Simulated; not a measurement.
## GaAs (F-43m): vibrational entropy S against temperature, fitted and tested on a withheld row

System: GaAs (F-43m), 1 Ga and 1 As in the cell. Cell as run: a = 4.063, b = 4.063, c = 4.063 Å, angles 60.0, 60.0, 60.0°, 2 atoms. From the study “Lattice dynamics of GaAs (F-43m)”.

Method: DFT PBE, scalar-relativistic, plane waves, PAW. Settings shared by all rows: cutoff 420 eV, 12×12×12 k-mesh, 4×4×4 q-mesh, Gaussian occupations, smearing width 0.02 eV. The program's warnings: phonon interpolation lacks quadrupole term. Without the field, the optical modes at Γ form one degenerate level at 252 cm⁻¹. These are harmonic frequencies at zero temperature: anharmonic shifts, linewidths and thermal expansion are left out.

Harmonic thermodynamic functions per atom, from the density of states. Interpolated from a 4×4×4 q mesh.

Results; the value marked ? is withheld:

```
temperature (K)  vibrational entropy S (J/mol-atom/K)
              0                                  0.00
             50                                  3.95
            100                                 11.70
            200                                 24.80
            300                                 33.97
            400                                     ?
            500                                 46.20
            600                                 50.66
            700                                 54.45
            800                                 57.75
            900                                 60.66
           1000                                 63.27
```

**Question.** Fit the rows given and predict the vibrational entropy S at temperature = 400 K.

**Law.** At high temperature the harmonic entropy is S = 3R [ln(T/θ₀) + 1] + b/T², with kθ₀ the geometric mean of ħω, so S − 3R ln T is a straight line in 1/T² (3R = 24.943 J/(mol K), T in K). Only rows from 300 K up are used. In symbols, S − 3R ln T = c0 + c1 (10⁴/T²), with vibrational entropy S in J/mol-atom/K.

**Fit.** Least squares on 7 rows: the means are 0.0338953 for 10⁴/T² and -108.858 for S − 3R ln T; the sums about the means are Sxx = 0.00758787 and Sxy = 0.0547303. So c1 = Sxy/Sxx = 7.2129 and c0 = -108.858 − c1 × 0.0338953 = -109.103.

```
temperature (K)    10⁴/T²  S − 3R ln T  computed     fit  computed − fit
            300   0.11111    -108.3017     33.97  33.970           0.000
            500      0.04    -108.8135     46.20  46.199           0.001
            600  0.027778    -108.9012     50.66  50.659           0.001
            700  0.020408    -108.9562     54.45  54.450           0.000
            800  0.015625    -108.9869     57.75  57.747           0.003
            900  0.012346    -109.0149     60.66  60.661          -0.001
           1000      0.01    -109.0329     63.27  63.272          -0.002
```

The intercept is 3R (1 − ln θ₀), so θ₀ = exp(1 − c0/3R) = 216 K, or 150 cm⁻¹.

**Prediction.** At temperature = 400 K, 10⁴/T² = 0.0625, the fit gives S − 3R ln T = -108.6522, so the law predicts 40.795 J/mol-atom/K. The computed value is 40.80 J/mol-atom/K, within one unit of its last digit of the prediction. The row lies between fitted rows, so this is an interpolation.

Measured cost: 2.3 min on 4 threads of AMD EPYC 9R45 (Zen 5), shared host (DFPT phonons, PBE, GaAs, 2 atoms, k-mesh 12×12×12, cutoff 420 eV, q-mesh 4×4×4).

[Logs are printed without paths, hosts, clocks, repeated set-up lines and the standing remarks that a program may print on its own settings, such as how far it seeks lower states.]

[Hosts, paths, dates, database ids (printed as entryN), source tags and the programs' standing remarks are cut or masked in the printed files.]
